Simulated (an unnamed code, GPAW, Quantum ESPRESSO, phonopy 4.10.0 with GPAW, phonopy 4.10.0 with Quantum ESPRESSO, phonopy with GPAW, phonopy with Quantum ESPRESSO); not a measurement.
# PbSe (Clausthalite): what a setting does to phonons from forces

Which setting is enough for the force constants of PbSe (Clausthalite)?

Program: Quantum ESPRESSO 7.5. Level of theory: DFT PBE, plane waves, GBRV ultrasoft pseudopotentials (first level). Results are calculated unless marked as measured.

## Step 1: The structure

Symmetry: Fm-3m, No. 225, cubic system. Conventional cell: a = 6.121 Å, b = 6.121 Å, c = 6.121 Å, α = 90.00°, β = 90.00°, γ = 90.00°. Nearest to Pb lie 6 Se at 3.06 Å. Nearest to Se lie 6 Pb at 3.06 Å. Farther neighbours and most contacts between anions are not listed.

## Step 2: A probe with smearing

A cheap run with smearing and empty bands tells whether the crystal has a gap, which sets the smearing width and the k meshes later on.

This step: DFT PBE, scalar-relativistic, plane waves, PAW; PAW set soft_1 (unnamed code).

The input, input.yaml:

```yaml
crystal:
  lattice:
    - [-3.06065, 0.0, 3.06065]
    - [0.0, 3.06065, 3.06065]
    - [-3.06065, 3.06065, 0.0]
  atoms:
    - { symbol: Pb, position: [0.0, 0.0, 0.0] }
    - { symbol: Se, position: [0.5, 0.5, 0.5] }
kpoints:
  mp_grid: { grid: [6, 6, 6] }
hamiltonian:
  xc: pbe
  pseudopotentials: { kind: paw, paw: { folder: soft_1 } }
scf:
  occupations: { method: gaussian, width: 0.1 }
output:
  forces: true
  stress: true
  eigenvalues: true
```

The run is started by

```bash
> dft run input.yaml --threads 4 --pin off --max-ram 9216MiB --backend cpu --events-out ev --progress --plain --runs-dir out
```

Numbers of over 12 decimals in the logs are rounded to 6 here.

What it wrote:

```text
Engine: dft, aarch64-unknown-linux-gnu
Pseudopotentials: kind: paw
Pseudopotential: Pb, paw, valence charge 14, recommended cutoff 420 eV (normal), soft_1/Pb.paw
Pseudopotential: Se, paw, valence charge 16, recommended cutoff 420 eV (normal), soft_1/Se.paw
Functional definition: PBE
  parameter kappa = 0.804
  parameter beta = 0.066725
  exchange = pbe_x(kappa = kappa, mu = beta*pi^2/3)
  correlation = pbe_c(beta = beta)
Crystal: 2 atoms, lattice volume = 57.342 Å³
Basis set: ecut = 420 eV, 1139 PW (Γ), exchange–correlation on 60×60×60 points (8 copies of the dense FFT grid, shifted against one another)
Bands: 19, of which v1, the nominal top of the filled ones, is band 15 counted from 1 (14 counted from 0)
Symmetry: 48 space group operations
Space group: Fm-3m (ITA 225), of the structure as read, at distance tolerance 3.9e-5 Å
k-points: 16 of 216
[...]
E_aug_tail   = -0.000372  (compensation charges beyond the density's cutoff)
  E_ewald      = -3011.707258
  E_smearing   = -0.000236  (= −TS)
  E_closure    = -0.000000  (closes the sum)
  Σ components = -17379.035106   (vs F -17379.035106, Δ=0.00e0)
--- Forces (eV/Å), atoms counted from 1 ---
  atom   1  Pb     0.00000000     0.00000000     0.00000000
  atom   2  Se     0.00000000     0.00000000     0.00000000
  max |Σ_I F_I| component: 5.16e-30 eV/Å
--- Stress (GPa, compression-positive) ---
        2.377228       0.000000       0.000000
        0.000000       2.377228       0.000000
        0.000000       0.000000       2.377228
  P = ⅓ Tr σ = 2.3772 GPa (23.772 kbar)
--- Band table (eV; the first three rows and the last of 16) ---
  k-point 0: bands = [... 11 lower, 2.6505, 7.0752, 7.0752, 7.0752, 13.6720, 13.6720, 13.6720, 15.4800]
  k-point 1: bands = [... 11 lower, 1.9933, 7.1479, 7.1479, 7.5267, 12.0899, 12.6209, 12.6209, 15.2813]
  k-point 2: bands = [... 11 lower, 0.7864, 7.3442, 7.3442, 8.2827, 10.3003, 11.2413, 11.2413, 16.0476]
  k-point 15: bands = [... 11 lower, 1.0769, 4.3285, 5.1798, 7.3203, 11.9138, 13.3345, 14.4454, 15.5144]
[key lines of the parts left out:]
SCF converged after 7 iterations
Free energy (F): -17379.035106 eV
Fermi energy:    9.102064 eV
```

Run time: 0.84 s. Hardware: 4 threads of Arm Neoverse V2, shared host; peak memory 0.31 GiB.

Numbers from this step:

* pressure: 2.377 GPa
* volume per atom: 28.67 Å³
* gap on the k-mesh: 0.2954 eV

A gap of 0.30 eV on this mesh is too small to trust, so smearing is kept; the start stands at 2.4 GPa.

## Step 3: The level's own cell, Quantum ESPRESSO PBE

A level has its own equilibrium cell, which is sought here; levels that aren't relaxed below take the first one's cell. Plane waves with GBRV ultrasoft potentials: the basis doesn't move with the atoms and converges with the cutoff.

This step: DFT PBE, plane waves, GBRV ultrasoft pseudopotentials (Quantum ESPRESSO 7.5).

The input, relax.py:

```python
import os
import numpy as np
from ase.io import read, write
from ase.calculators.espresso import Espresso, EspressoProfile
from ase.constraints import FixSymmetry
from ase.optimize import BFGS
from ase.filters import FrechetCellFilter

def calculator(label):
    return Espresso(profile=EspressoProfile(command='mpirun -n 4 pw.x -nk 4', pseudo_dir=os.path.abspath('pseudo')), directory=label,
                    pseudopotentials={'Pb': 'Pb.upf', 'Se': 'Se.upf'}, kpts=(8, 8, 8),
                    input_data=dict(ecutwfc=54.0, ecutrho=324.0, occupations='smearing', smearing='gaussian', degauss=0.002, conv_thr=1e-10,
                                    mixing_beta=0.7, electron_maxstep=200, tprnfor=True, tstress=True))

atoms = read('POSCAR')
atoms.set_constraint(FixSymmetry(atoms, symprec=1e-3))
atoms.calc = calculator('relax')
opt = BFGS(FrechetCellFilter(atoms), trajectory='relax.traj')
if not opt.run(fmax=0.002, steps=80):
    raise RuntimeError('relaxation not converged')
print('cell', atoms.cell.cellpar().round(4), 'volume per atom', round(atoms.get_volume() / len(atoms), 4))
```

The input, POSCAR:

```
Pb Se
 1.0000000000000000
    -3.0606499999999999    0.0000000000000000    3.0606499999999999
     0.0000000000000000    3.0606499999999999    3.0606499999999999
    -3.0606499999999999    3.0606499999999999    0.0000000000000000
 Pb  Se 
   1   1
Direct
 -0.0000000000000000  0.0000000000000000 -0.0000000000000000
  0.5000000000000000  0.5000000000000000  0.5000000000000000
```

The run is started by

```bash
> python relax.py
```

What it wrote:

```text
[clock times left out]
Step          Energy          fmax
BFGS:    0    -2827.830930        0.414004
BFGS:    1    -2827.837546        0.328189
BFGS:    2    -2827.849235        0.016842
BFGS:    3    -2827.849271        0.000716
cell [ 4.3933  4.3933  4.3933 60.     60.     60.    ] volume per atom 29.9796
```

Step by step:

```tsv
step	energy less that of the first step (eV)	volume (Å³)
1	0.0000	57.34
2	-0.0066	57.85
3	-0.0183	59.85
4	-0.0183	59.96
```

```tsv
conventional cell, symmetrised	before	after	change
a (Å)	6.121	6.213	+1.5 %
b (Å)	6.121	6.213	+1.5 %
c (Å)	6.121	6.213	+1.5 %
volume (Å³/atom)	28.67	29.98	+4.6 %
```

The relaxed structure:

```cif
data_structure
_symmetry_space_group_name_H-M 'P 1'
_symmetry_Int_Tables_number 1
_cell_length_a 4.3933
_cell_length_b 4.3933
_cell_length_c 4.3933
_cell_angle_alpha 60.000
_cell_angle_beta 60.000
_cell_angle_gamma 60.000
_cell_volume 59.96
loop_
_atom_site_label
_atom_site_type_symbol
_atom_site_fract_x
_atom_site_fract_y
_atom_site_fract_z
_atom_site_occupancy
Pb1 Pb 0.00000 0.00000 0.00000 1
Se2 Se 0.50000 0.50000 0.50000 1
```

Worked out from the results:

```
volume per atom : 29.98 Å³
```

The cutoff is raised for this step, since the stress converges more slowly than the forces and a low one would shrink the cell.

## Step 4: Displaced cells, Quantum ESPRESSO PBE (own cell)

At the zone centre all cells move alike, so single atoms of the unit cell are moved, by 0.02 Å along the few directions that symmetry leaves unlike. A plane-wave run of another program serves as the yardstick of the series.

The input, forces.py:

```python
import os
import numpy as np
from ase.io import read, write
from ase.calculators.espresso import Espresso, EspressoProfile
from glob import glob

def calculator(label):
    return Espresso(profile=EspressoProfile(command='mpirun -n 4 pw.x -nk 4', pseudo_dir=os.path.abspath('pseudo')), directory=label,
                    pseudopotentials={'Pb': 'Pb.upf', 'Se': 'Se.upf'}, kpts=(8, 8, 8),
                    input_data=dict(ecutwfc=40.0, ecutrho=240.0, occupations='smearing', smearing='gaussian', degauss=0.002, conv_thr=1e-10,
                                    mixing_beta=0.7, electron_maxstep=200, tprnfor=True, tstress=False))

forces = []
for name in sorted(glob('POSCAR-*')):
    atoms = read(name, format='vasp')
    atoms.calc = calculator(name.replace('POSCAR', 'disp'))
    forces.append(atoms.get_forces())
    print(name, 'energy', round(atoms.get_potential_energy(), 6), 'eV  largest force', round(float(abs(forces[-1]).max()), 5), 'eV/A', flush=True)
np.save('forces.npy', np.array(forces))
```

The input, POSCAR:

```
Pb Se
 1.0000000000000000
    -3.1065279000000010    0.0000000000000000    3.1065279000000001
     0.0000000000000000    3.1065279000000015    3.1065279000000001
    -3.1065279000000010    3.1065279000000015    0.0000000000000000
 Pb  Se 
   1   1
Direct
 -0.0000000000000000  0.0000000000000000 -0.0000000000000000
  0.5000000000000000  0.4999999999999999  0.5000000000000000
```

The input, displace.py:

```python
import phonopy
from phonopy.interface.calculator import read_crystal_structure, write_supercells_with_displacements

cell, info = read_crystal_structure('POSCAR', interface_mode='vasp')
ph = phonopy.Phonopy(cell, supercell_matrix=[1, 1, 1], primitive_matrix='P')
ph.generate_displacements(distance=0.02)
write_supercells_with_displacements('vasp', ph.supercell, ph.supercells_with_displacements)
ph.save('phonopy_disp.yaml')
print(len(ph.supercells_with_displacements), 'displaced supercells of', len(ph.supercell), 'atoms')
```

The run is started by

```bash
> python displace.py
> python forces.py
```

What it wrote:

```text
POSCAR-001 energy -2827.843336 eV  largest force 0.00197 eV/A
POSCAR-002 energy -2827.843337 eV  largest force 0.00197 eV/A
```

The largest force component is 0.0020 eV/Å; forces this small want a tight SCF. The forces are taken at 40 Ry, well under the cutoff of the relaxation, so they carry a larger basis error.

## Step 5: Force constants by phonopy, Quantum ESPRESSO PBE (own cell)

Forces over shifts give the constants, symmetry fills in the rest, and the drift of the forces is removed so that the acoustic modes vanish at Γ.

The input, phonons.py:

```python
import numpy as np
import phonopy

ph = phonopy.load('phonopy_disp.yaml', produce_fc=False, is_nac=False)
f = np.load('forces.npy')
ph.forces = f - f.mean(axis=1, keepdims=True)
ph.produce_force_constants()
ph.symmetrize_force_constants()
ph.run_qpoints([[0, 0, 0]])
print('THz', np.round(ph.qpoints.frequencies[0], 3))
ph.set_irreps([0, 0, 0], degeneracy_tolerance=0.05)
ph.show_irreps()
```

The run is started by

```bash
> python phonons.py
```

What it wrote:

```text
THz [0.    0.    0.    0.772 0.772 0.772]

-------------------------------
  Irreducible representations
-------------------------------
q-point: [0. 0. 0.]
Point group: m-3m
Point group at q-point: m-3m

Original rotation matrices:

     1         2         3         4         5         6
 --------  --------  --------  --------  --------  --------
  1  0  0  -1  0  0   1  1  1  -1 -1 -1   0  1  0   0 -1  0
  0  1  0   0 -1  0   0  0 -1   0  0  1   1  0  0  -1  0  0
  0  0  1   0  0 -1  -1  0  0   1  0  0  -1 -1 -1   1  1  1

     7         8         9        10        11        12
 --------  --------  --------  --------  --------  --------
  0  0 -1   0  0  1   0  0  1   0  0 -1  -1  0  0   1  0  0
  1  1  1  -1 -1 -1  -1 -1 -1   1  1  1   0 -1  0   0  1  0
  0 -1  0   0  1  0   1  0  0  -1  0  0   1  1  1  -1 -1 -1

    13        14        15        16        17        18
 --------  --------  --------  --------  --------  --------
 -1 -1 -1   1  1  1   0 -1  0   0  1  0   0  0  1   0  0 -1
  0  0  1   0  0 -1  -1  0  0   1  0  0   0  1  0   0 -1  0
  0  1  0   0 -1  0   0  0 -1   0  0  1  -1 -1 -1   1  1  1

    19        20        21        22        23        24
 --------  --------  --------  --------  --------  --------
 -1  0  0   1  0  0  -1 -1 -1   1  1  1   0 -1  0   0  1  0
  0  0 -1   0  0  1   1  0  0  -1  0  0   1  1  1  -1 -1 -1
  0 -1  0   0  1  0   0  0  1   0  0 -1  -1  0  0   1  0  0

    25        26        27        28        29        30
 --------  --------  --------  --------  --------  --------
  1  0  0  -1  0  0   1  1  1  -1 -1 -1   0  1  0   0 -1  0
 -1 -1 -1   1  1  1   0 -1  0   0  1  0   0  0  1   0  0 -1
  0  1  0   0 -1  0   0  0 -1   0  0  1   1  0  0  -1  0  0

    31        32        33        34        35        36
 --------  --------  --------  --------  --------  --------
  0  0 -1   0  0  1  -1 -1 -1   1  1  1   0 -1  0   0  1  0
[...]
37        38        39        40        41        42
 --------  --------  --------  --------  --------  --------
[...]
43        44        45        46        47        48
 --------  --------  --------  --------  --------  --------
[...]
Transformation matrix:

-0.500  0.000 -0.500
 0.000  0.500  0.500
 0.500  0.500  0.000

Rotation matrices after transformation matrix:

     E         i        C4        S4       C4^2       sgh
 --------  --------  --------  --------  --------  --------
[...]
C4        S4       C4^2       sgh       C2        sgd
 --------  --------  --------  --------  --------  --------
[...]
C4^2       sgh       C2        sgd       C3        S6
 --------  --------  --------  --------  --------  --------
[...]
C2        sgd       C3        S6        C4        S4
 --------  --------  --------  --------  --------  --------
[...]
C3        S6        C2        sgd       C3        S6
 --------  --------  --------  --------  --------  --------
[...]
C4        S4        C3        S6        C4        S4
 --------  --------  --------  --------  --------  --------
[...]
0  1  0   0 -1  0   0  0  1   0  0 -1   0  0  1   0  0 -1
  1  0  0  -1  0  0   1  0  0  -1  0  0   0 -1  0   0  1  0

    C3        S6        C2        sgd       C3        S6
 --------  --------  --------  --------  --------  --------
  0 -1  0   0  1  0  -1  0  0   1  0  0   0 -1  0   0  1  0
  0  0  1   0  0 -1   0  0  1   0  0 -1   0  0 -1   0  0  1
 -1  0  0   1  0  0   0  1  0   0 -1  0   1  0  0  -1  0  0

    C2        sgd       C3        S6        C4        S4
 --------  --------  --------  --------  --------  --------
 -1  0  0   1  0  0   0  1  0   0 -1  0   1  0  0  -1  0  0
  0  0 -1   0  0  1   0  0 -1   0  0  1   0  0 -1   0  0  1
  0 -1  0   0  1  0  -1  0  0   1  0  0   0  1  0   0 -1  0

Character table:

  1 (  -0.000): T1u
    ( 3,   0.0) ( 3, 180.0) ( 1,   0.0) ( 1, 180.0) ( 1, 180.0) ( 1,   0.0)
    ( 1,   0.0) ( 1, 180.0) ( 1, 180.0) ( 1,   0.0) ( 1, 180.0) ( 1,   0.0)
    ( 1, 180.0) ( 1,   0.0) ( 1, 180.0) ( 1,   0.0) ( 0,   0.0) ( 0,   0.0)
    ( 1, 180.0) ( 1,   0.0) ( 0,   0.0) ( 0,   0.0) ( 1,   0.0) ( 1, 180.0)
    ( 0,   0.0) ( 0,   0.0) ( 1, 180.0) ( 1,   0.0) ( 0,   0.0) ( 0,   0.0)
    ( 1,   0.0) ( 1, 180.0) ( 0,   0.0) ( 0,   0.0) ( 1,   0.0) ( 1, 180.0)
    ( 0,   0.0) ( 0,   0.0) ( 1, 180.0) ( 1,   0.0) ( 0,   0.0) ( 0,   0.0)
    ( 1, 180.0) ( 1,   0.0) ( 0,   0.0) ( 0,   0.0) ( 1,   0.0) ( 1, 180.0)

  4 (   0.772): T1u
    ( 3,   0.0) ( 3, 180.0) ( 1,   0.0) ( 1, 180.0) ( 1, 180.0) ( 1,   0.0)
    ( 1,   0.0) ( 1, 180.0) ( 1, 180.0) ( 1,   0.0) ( 1, 180.0) ( 1,   0.0)
    ( 1, 180.0) ( 1,   0.0) ( 1, 180.0) ( 1,   0.0) ( 0,   0.0) ( 0,   0.0)
    ( 1, 180.0) ( 1,   0.0) ( 0,   0.0) ( 0,   0.0) ( 1,   0.0) ( 1, 180.0)
    ( 0,   0.0) ( 0,   0.0) ( 1, 180.0) ( 1,   0.0) ( 0,   0.0) ( 0,   0.0)
    ( 1,   0.0) ( 1, 180.0) ( 0,   0.0) ( 0,   0.0) ( 1,   0.0) ( 1, 180.0)
    ( 0,   0.0) ( 0,   0.0) ( 1, 180.0) ( 1,   0.0) ( 0,   0.0) ( 0,   0.0)
    ( 1, 180.0) ( 1,   0.0) ( 0,   0.0) ( 0,   0.0) ( 1,   0.0) ( 1, 180.0)
```

Worked out from the results:

```yaml
highest_optical_zone_centre_mode_no_lo_to_term: 25.75 cm⁻¹
lowest_optical_zone_centre_mode: 25.75 cm⁻¹
```

No LO-TO term; unit eigenvectors of the mass-weighted matrix. The modes at Γ (shares of kinetic energy by element, %):

```tsv
mode	frequency (cm⁻¹)	symmetry	Pb %	Se %
1	0.0	T1u	72	28
2	0.0	T1u	72	28
3	0.0	T1u	72	28
4	25.8	T1u	28	72
5	25.8	T1u	28	72
6	25.8	T1u	28	72
```

Displacements in mode 6 (25.8 cm⁻¹), the largest set to 1:
```
Pb1  0.00  0.00 -0.38
Se2  0.00  0.00  1.00
```

The lowest optical mode at Γ lies at 26 cm⁻¹.

## Step 6: Displaced cells, basis dzp

Each added shell lets the density follow the moving atom better, at a higher cost. Atomic orbitals (dzp) on a grid make a smaller and less complete basis than plane waves.

This step: DFT PBE, scalar-relativistic, numerical atomic orbitals (dzp), GPAW PAW setups (GPAW 26.7.0).

The input, forces.py:

```python
import os
import numpy as np
from ase.io import read, write
from gpaw import GPAW, FermiDirac
from glob import glob
from ase.parallel import parprint, world

def calculator(label):
    return GPAW(mode='lcao', basis='dzp', h=0.14, xc='PBE', kpts={'size': (8, 8, 8), 'gamma': True},
                occupations=FermiDirac(0.01), convergence={'density': 1e-7}, maxiter=200, txt=label + '.txt')

forces = []
for name in sorted(glob('POSCAR-*')):
    atoms = read(name, format='vasp')
    atoms.calc = calculator(name.replace('POSCAR', 'disp'))
    forces.append(atoms.get_forces())
    parprint(name, 'energy', round(atoms.get_potential_energy(), 6), 'eV  largest force', round(float(abs(forces[-1]).max()), 5), 'eV/A', flush=True)
if world.rank == 0:
    np.save('forces.npy', np.array(forces))
```

POSCAR is that of step 4.

displace.py is that of step 4.

The run is started by

```bash
> python displace.py
> mpirun -n 4 gpaw python forces.py
```

What it wrote:

```text
POSCAR-001 energy -7.86803 eV  largest force 0.0062 eV/A
POSCAR-002 energy -7.86756 eV  largest force 0.01124 eV/A
```

The largest force components lie between 0.0062 and 0.011 eV/Å. Moving one of two atoms equals moving the other the opposite way, so to first order the two forces should match; they don't, which points to a grid ripple or an electronic state that jumps, and the modes from them can't be trusted. The forces don't sum to zero: up to 0.0050 eV/Å is left over, a ripple of the grid that the frequencies inherit.

## Step 7: Force constants by phonopy, basis dzp

phonons.py is that of step 5.

The run is started by

```bash
> python phonons.py
```

What it wrote:

```text
THz [-0.     0.     0.     1.385  1.385  1.385]

-------------------------------
  Irreducible representations
-------------------------------
q-point: [0. 0. 0.]
Point group: m-3m
Point group at q-point: m-3m

Original rotation matrices:

     1         2         3         4         5         6
 --------  --------  --------  --------  --------  --------
  1  0  0  -1  0  0   1  1  1  -1 -1 -1   0  1  0   0 -1  0
  0  1  0   0 -1  0   0  0 -1   0  0  1   1  0  0  -1  0  0
  0  0  1   0  0 -1  -1  0  0   1  0  0  -1 -1 -1   1  1  1

     7         8         9        10        11        12
 --------  --------  --------  --------  --------  --------
[...]
13        14        15        16        17        18
 --------  --------  --------  --------  --------  --------
[...]
37        38        39        40        41        42
[...]
43        44        45        46        47        48
[...]
Transformation matrix:

-0.500  0.000 -0.500
 0.000  0.500  0.500
 0.500  0.500  0.000

[...]
C4        S4       C4^2       sgh       C2        sgd
[...]
C4^2       sgh       C2        sgd       C3        S6
[...]
C2        sgd       C3        S6        C4        S4
[...]
C3        S6        C2        sgd       C3        S6
[...]
C4        S4        C3        S6        C4        S4
[...]
C3        S6        C2        sgd       C3        S6
 --------  --------  --------  --------  --------  --------
[...]
C2        sgd       C3        S6        C4        S4
 --------  --------  --------  --------  --------  --------
[...]
0  0 -1   0  0  1   0  0 -1   0  0  1   0  0 -1   0  0  1
  0 -1  0   0  1  0  -1  0  0   1  0  0   0  1  0   0 -1  0

Character table:

  1 (   0.000): T1u
    ( 3,   0.0) ( 3, 180.0) ( 1,   0.0) ( 1, 180.0) ( 1, 180.0) ( 1,   0.0)
    ( 1,   0.0) ( 1, 180.0) ( 1, 180.0) ( 1,   0.0) ( 1, 180.0) ( 1,   0.0)
    ( 1, 180.0) ( 1,   0.0) ( 1, 180.0) ( 1,   0.0) ( 0,   0.0) ( 0,   0.0)
[...]
4 (   1.385): T1u
[...]
( 0,   0.0) ( 0,   0.0) ( 1, 180.0) ( 1,   0.0) ( 0,   0.0) ( 0,   0.0)
    ( 1, 180.0) ( 1,   0.0) ( 0,   0.0) ( 0,   0.0) ( 1,   0.0) ( 1, 180.0)
```

The highest optical mode goes from 26 cm⁻¹ in the first run to 46 cm⁻¹ in the same cell.

## Step 8: The two compared: Quantum ESPRESSO PBE GBRV ultrasoft 40 (own cell) and GPAW PBE dzp

Both runs label their modes, so like is set beside like.

Worked out from the results:

- root-mean-square difference: 20.43 cm⁻¹
- largest difference: 20.43 cm⁻¹

Optical modes, paired by symmetry label. Frequencies side by side, by row:

```tsv
q (reciprocal lattice)	mode	Quantum ESPRESSO PBE GBRV ultrasoft 40 (own cell) (cm⁻¹)	GPAW PBE dzp (cm⁻¹)
0 0 0	4	25.75	46.18
0 0 0	5	25.75	46.18
0 0 0	6	25.75	46.18
```

The largest difference on the solved modes is 20.4 cm⁻¹, 79 % of the first level's highest frequency, on a mode that goes from 26 to 46 cm⁻¹.

(Part 1 of 2 ends here.)

[Host names and launcher messages were left out of these logs when they were recorded.]

[Logs are printed without paths, hosts, clocks, repeated set-up lines and the standing remarks that a program may print on its own settings, such as how far it seeks lower states.]

[Hosts, paths, dates, database ids (printed as entryN), source tags and the programs' standing remarks are cut or masked in the printed files.]
